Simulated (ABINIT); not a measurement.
**Excitons of In2S3 (R-3c): kernels and approximations**

Wanted: excitons and ε₂ of In2S3 (R-3c), with cost.

Method: PBEsol and many-body steps on it, plane waves, in ABINIT 10.8.3.

Most raw output is cut from this account.

## Step 1: Starting point

It takes space group R-3c (No. 167, trigonal). The conventional cell has a = 6.561 Å, b = 6.561 Å, c = 17.570 Å, α = 90.00°, β = 90.00°, γ = 120.00°. Nearest to In lie 6 S at 2.51 to 2.75 Å. Nearest to S lie 4 In at 2.51 to 2.75 Å. Farther neighbours and most contacts between anions are not listed.

Structure file:

```cif
data_structure
_symmetry_space_group_name_H-M 'R-3c:H'
_symmetry_Int_Tables_number 167
_cell_length_a 6.5610
_cell_length_b 6.5610
_cell_length_c 17.5700
_cell_angle_alpha 90.000
_cell_angle_beta 90.000
_cell_angle_gamma 120.000
_cell_volume 655.00
loop_
_atom_site_label
_atom_site_type_symbol
_atom_site_symmetry_multiplicity
_atom_site_Wyckoff_symbol
_atom_site_fract_x
_atom_site_fract_y
_atom_site_fract_z
_atom_site_occupancy
In1 In 12 c 0.66667 0.33333 0.18833 1
S1 S 18 e 0.64333 0.66667 0.41667 1
```

The cell and positions come from the Crystallography Open Database and are kept as given unless a step says otherwise.

## Step 2: Empty states on the mesh, 2×2×2 mesh, 280 bands

This step: ABINIT 10.8.3; DFT, PBEsol, plane waves, norm-conserving pseudopotentials.

The sums over transitions need many empty states on a uniform mesh; this step solves for them.

File run.abi:

```
acell 3*1.0 Angstrom
rprim 
  3.280500000020 1.893997558088 5.856666666700
  -3.280500000020 1.893997558088 5.856666666700
  0.000000000000 -3.787995116177 5.856666666700
ntypat 2
znucl 49 16
natom 10
typat 1 1 1 1 2 2 2 2 2 2
xred 
  0.355000000000 0.355000000000 0.355000000000
  0.145000000000 0.145000000000 0.145000000000
  0.645000000000 0.645000000000 0.645000000000
  0.855000000000 0.855000000000 0.855000000000
  0.560000000000 0.940000000000 0.250000000000
  0.250000000000 0.560000000000 0.940000000000
  0.940000000000 0.250000000000 0.560000000000
  0.440000000000 0.060000000000 0.750000000000
  0.750000000000 0.440000000000 0.060000000000
  0.060000000000 0.750000000000 0.440000000000
pp_dirpath "pseudos"
pseudos "In.upf, S.upf"
ecut 33
ngkpt 2 2 2
nshiftk 1
shiftk 0 0 0
kptopt 1
chksymbreak 0
iscf -2
irdden 1
istwfk *1
nband 280
nbdbuf 24
tolwfr 1e-09
nstep 60
prtvol 0
indata_prefix "in"
outdata_prefix "out"
tmpdata_prefix "tmp"
```

Command:

```
$ OMP_NUM_THREADS=2 mpirun -n 4 abinit run.abi > log
```

Run time: 3 min. Hardware: 4 MPI ranks of Intel Xeon at 2.60GHz (Ice Lake), shared host; peak memory 0.71 GiB.

This step gave:

| Property | Result |
| --- | --- |
| gap | 0.6218 eV |
| k of the valence top | 0.5, 0, 0 |
| k of the conduction bottom | 0, 0, 0 |
| least direct gap | 0.6974 eV |
| k points computed | 4 |
| lowest point of the top converged band, above the valence top | 47.11 eV |

On this mesh the gap is 0.622 eV.

The density comes from a self-consistent run that is not shown.

## Step 3: Screening, 2×2×2 mesh, 256 bands, screening to 119.7 eV

The RPA dielectric matrix is built and inverted for each q.

This step: RPA screening on PBEsol, plane waves, norm-conserving pseudopotentials.

run.abi: that of step 2 with these lines changed.

```diff
@@ -28,10 +28,11 @@
 chksymbreak 0
-iscf -2
-irdden 1
 istwfk *1
-nband 280
-nbdbuf 24
-tolwfr 1e-09
-nstep 60
-prtvol 0
+occopt 1
+irdwfk 1
+optdriver 3
+nband 256
+ecuteps 4.4
+inclvkb 2
+awtr 1
+symchi 1
 indata_prefix "in"
```

Command:

```
$ OMP_NUM_THREADS=1 mpirun -n 8 abinit run.abi > log
```

Wall time 3.5 min (8 MPI ranks); peak memory 7.1 GiB; 28 min of CPU time.

This step gave:

```
ε∞ with local fields, on this mesh, along the program's q direction : 41.39
the same without local fields                                       : 43.59
plasma frequency                                                    : 27.53 eV
plane waves in the screening matrix                                 : 665
```

Local fields lower ε∞ by 5 %. On a Γ-centred mesh this coarse the value itself is usually too large, while a short band sum pulls it down.

## Step 4: Self-energy, 2×2×2 mesh, 256 bands, screening to 119.7 eV

The self-energy is evaluated for the states that the input lists, and the levels follow from it, in one-shot runs by the linearised quasiparticle equation.

This step: G0W0 on PBEsol, plane waves, norm-conserving pseudopotentials.

run.abi: that of step 3 with these lines changed.

```diff
@@ -31,8 +31,17 @@
 irdwfk 1
-optdriver 3
+optdriver 4
 nband 256
+gwcalctyp 0
+ecutsigx 33
+symsigma 1
+nkptgw 2
+kptgw 
+  0.5000000000 0.0000000000 0.0000000000
+  0.0000000000 0.0000000000 0.0000000000
+bdgw 
+  59 62
+  59 62
 ecuteps 4.4
-inclvkb 2
-awtr 1
-symchi 1
+irdscr 1
+ppmodel 1
 indata_prefix "in"
```

It took 34 s on 8 MPI ranks; peak memory 4.2 GiB; 4.4 min of CPU time.

Numbers from this step:

- G0W0 gap on the points computed: 1.592 eV
- starting gap on the mesh: 0.6218 eV
- k of the valence top: 0.5, 0, 0
- k of the conduction bottom: 0, 0, 0
- least direct G0W0 gap on the computed points: 1.676 eV

The gap on the mesh goes from 0.62 eV to 1.59 eV, a correction of +0.97 eV.

The gap opens by 0.970 eV; the next steps shift the empty bands rigidly by 0.970 eV.

## Step 5: Excitons

Optical absorption needs the electron-hole interaction, solved here in a basis of vertical transitions on the mesh.

This step: Bethe-Salpeter equation on PBEsol with a scissors shift, plane waves, norm-conserving pseudopotentials.

run.abi: that of step 4 with these lines changed.

```diff
@@ -31,17 +31,17 @@
 irdwfk 1
-optdriver 4
-nband 256
-gwcalctyp 0
-ecutsigx 33
-symsigma 1
-nkptgw 2
-kptgw 
-  0.5000000000 0.0000000000 0.0000000000
-  0.0000000000 0.0000000000 0.0000000000
-bdgw 
-  59 62
-  59 62
-ecuteps 4.4
+optdriver 99
+bs_calctype 1
+mbpt_sciss 0.970 eV
+bs_loband 44
+nband 68
+bs_exchange_term 1
+bs_coulomb_term 11
+bs_coupling 0
+bs_algorithm 1
+bs_freq_mesh 0 8 0.05 eV
+zcut 0.15 eV
+ecuteps 4
+ecutwfn 16.5
+inclvkb 2
 irdscr 1
-ppmodel 1
 indata_prefix "in"
```

Run time: 67 s. Hardware: 8 MPI ranks; peak memory 1.7 GiB.

This step gave:

- direct gap of the transition levels: 1.668 eV
- transitions in the window: 1088
- first strong exciton (over a fiftieth of the strongest listed): 1.623 eV
- lowest state: 1.623 eV
- binding of the lowest state below the direct gap: 0.04472 eV
- Coulomb term of one mesh cell: 0.08204 eV

The binding is 0.55 times the screened Coulomb term of one mesh cell (0.08 eV), so it is not shown settled.

The lowest state lies at 1.623 eV, 0.045 eV under the direct gap.

Lines within 3 meV are set at the lowest of them, and the highest group, which the list may cut short, is left out. Lines of the exciton spectrum (strongest = 100):

```csv
position (eV),lines merged,"oscillator strength, relative"
1.623,2,84
1.722,1,100
1.735,2,0.0
1.900,2,0.0
2.503,2,42
3.269,2,0.0
3.279,4,0.1
```

The ε₂ has structure finer than the step of the table below, so its rows give means over 0.25 eV, whole bins alone (the curve runs from 0 to 7.95 eV). Peaks (eV: height): BSE 1.700: 65.9, 2.500: 19.3, 4.350: 17.7; no electron-hole interaction 1.700: 62.8, 2.550: 17.5, 4.400: 15.5, 6.400: 14.1; Kohn-Sham, no shift 0.750: 63.1, 1.600: 17.1, 3.450: 15.6, 5.450: 14.0.

Mean over the three Cartesian directions of q; broadening 0.15 eV; transition window only. Limits: finite bands, cutoff and mesh; no spin-orbit coupling; coarse k mesh; exciton not shown settled in the k mesh. ε₂ against photon energy; means over each step:

```csv
photon energy (eV),BSE,no electron-hole interaction,"Kohn-Sham, no shift"
0.25,0.406,0.359,4.85
0.50,0.927,0.815,21.4
0.75,1.78,1.54,54.7
1.00,3.58,3.01,23.2
1.25,9.13,7.21,8.92
1.50,35.3,26.6,13.4
1.75,53.1,54.7,9.40
2.00,16.8,20.1,3.40
2.25,10.1,9.07,2.93
2.50,16.3,14.4,3.30
2.75,7.04,8.34,4.18
3.00,3.28,3.35,7.08
3.25,3.41,3.15,12.3
3.50,3.74,3.43,14.2
3.75,5.82,4.46,12.8
4.00,10.9,7.79,10.5
4.25,15.8,12.9,9.32
4.50,14.3,14.0,6.61
4.75,11.6,12.9,6.48
5.00,8.46,10.2,7.29
5.25,7.68,9.18,10.3
5.50,5.13,6.49,13.0
5.75,5.84,6.50,10.7
6.00,8.12,7.56,8.81
6.25,10.8,10.9,6.68
6.50,10.9,12.8,5.45
6.75,8.25,10.5,4.84
7.00,6.30,8.61,2.74
7.25,4.84,6.48,1.87
7.50,4.54,5.40,1.64
7.75,3.76,4.65,1.22
```

## Step 6: Triplet (no exchange term)

run.abi: that of step 5 with these lines changed.

```diff
@@ -34,5 +34,5 @@
 mbpt_sciss 0.970 eV
-bs_loband 44
-nband 68
-bs_exchange_term 1
+bs_loband 47
+nband 64
+bs_exchange_term 0
 bs_coulomb_term 11
@@ -40,3 +40,3 @@
 bs_algorithm 1
-bs_freq_mesh 0 8 0.05 eV
+bs_freq_mesh 0 6 0.05 eV
 zcut 0.15 eV
```

The job ended after 20 s (8 MPI ranks; peak memory 1.5 GiB; 2.7 min of CPU time).

The lowest triplet lies at 1.588 eV; without spin-orbit coupling triplets are dark, so no spectrum is read.

## Step 7: Beyond Tamm-Dancoff

run.abi: that of step 6 with these lines changed.

```diff
@@ -36,5 +36,5 @@
 nband 64
-bs_exchange_term 0
+bs_exchange_term 1
 bs_coulomb_term 11
-bs_coupling 0
+bs_coupling 1
 bs_algorithm 1
```

Elapsed: 33 s, on 8 MPI ranks; peak memory 1.5 GiB.

Numbers from this step:

| Property | Result |
| --- | --- |
| direct gap of the transition levels | 1.668 eV |
| transitions in the window | 448 |
| lowest state | 1.62 eV |
| binding of the lowest state below the direct gap | 0.04765 eV |
| Coulomb term of one mesh cell | 0.08204 eV |

The binding is 0.58 times the screened Coulomb term of one mesh cell (0.08 eV), so it is not shown settled.

The lowest state lies at 1.620 eV, 0.048 eV under the direct gap.

## Step 8: Model screening

run.abi: that of step 7 with these lines changed.

```diff
@@ -34,9 +34,9 @@
 mbpt_sciss 0.970 eV
-bs_loband 47
-nband 64
+bs_loband 44
+nband 68
 bs_exchange_term 1
-bs_coulomb_term 11
-bs_coupling 1
-bs_algorithm 1
-bs_freq_mesh 0 6 0.05 eV
+bs_coulomb_term 21
+bs_coupling 0
+bs_algorithm 2
+bs_freq_mesh 0 8 0.05 eV
 zcut 0.15 eV
@@ -45,3 +45,6 @@
 inclvkb 2
-irdscr 1
+mdf_epsinf 41.39
+irdden 1
+bs_haydock_niter 300
+bs_haydock_tol -0.02 0
 indata_prefix "in"
```

Wall time 63 s (8 MPI ranks); peak memory 1.5 GiB.

Numbers from this step:

```
direct gap of the transition levels : 1.668 eV
transitions in the window           : 1088
Coulomb term of one mesh cell       : 0.08204 eV
```

## Step 9: The runs together

Times are wall times on 8 MPI ranks of Intel Xeon at 2.60GHz (Ice Lake), shared host, good to a factor of about two.

```csv
run,mesh,transitions,broadening (eV),direct gap (eV),lowest state (eV),binding (eV),mesh cell's term (eV),tallest peak (eV),height,time
excitons,2×2×2,1088,0.15,1.668,1.623,0.045,0.082,1.70,65.9,67 s
triplet (no exchange term),2×2×2,448,0.15,1.668,1.588,0.080,0.082,-,-,20 s
beyond Tamm-Dancoff,2×2×2,448,0.15,1.668,1.620,0.048,0.082,1.70,63.8,33 s
model screening,2×2×2,1088,0.15,1.668,-,-,0.082,1.70,64.3,63 s
```

## Step 10: Summary of results

| Item | Value |
| --- | --- |
| excitons | lowest state 1.623 eV (not settled in the k mesh) |
| triplet (no exchange term) | lowest state 1.588 eV (not settled in the k mesh) |
| beyond Tamm-Dancoff | lowest state 1.620 eV (not settled in the k mesh) |
| model screening | tallest peak 1.7 eV |

**Reading.** On the 2×2×2 mesh the lowest exciton lies at 1.623 eV, 0.045 eV below the direct gap; one cell of the mesh carries a screened Coulomb term of 0.08 eV by a cubic estimate, rough for this lattice, so this binding is not shown settled. Triplet (no exchange term), against «excitons (2×2×2)»: the lowest state moves by −0.035 eV (keys changed: bs_loband, nband, bs_exchange_term and bs_freq_mesh). Triplets are dark. Beyond Tamm-Dancoff, against «excitons (2×2×2)»: the lowest state stays within 0.01 eV (keys changed: bs_loband, nband, bs_coupling and bs_freq_mesh). Model screening, against «excitons (2×2×2)»: the tallest peak stays (keys changed: bs_coulomb_term, bs_algorithm, irdscr, mdf_epsinf, irdden, bs_haydock_niter and bs_haydock_tol). For «beyond Tamm-Dancoff» the program prints the energy to 0.01 eV alone, so further digits and smaller shifts mean nothing. A rigid shift treats all transitions alike. In the G0W0 table the openings from the upper filled bands to the empty bands at the same k run from +0.76 to +0.98 eV (median +0.79), where the shift is +0.97 eV, so peaks stand off by such differences. Lines within a few meV of each other can be one level split by numerical noise, or distinct levels. Screening is static and electronic alone, and only transitions inside the band window count. The 2×2×2 mesh is coarse for this cell, which bears on the long-range parts of exchange and screening. The many-body steps are scalar-relativistic: spin-orbit coupling is not in them.

[Paths, hosts, dates, memory and timing lines, banners, echoed tables and standing remarks are left out of the program output.]

[Logs are printed without paths, hosts, clocks, repeated set-up lines and the standing remarks that a program may print on its own settings, such as how far it seeks lower states.]

[Runs of the session that timed out or met a known fault of the program may be left out.]

[Hosts, paths, dates, database ids (printed as entryN), source tags and the programs' standing remarks are cut or masked in the printed files.]

[G0W0 gaps are taken among the corrected bands and points alone; a level outside them can change the order at an edge.]

[Where the unnamed code stands beside ABINIT at settings called matched, ABINIT's density can come from a denser mesh and the files from another edition; pairs whose starting gaps differed by over 0.03 eV were left out, so agreement reads better than it is.]
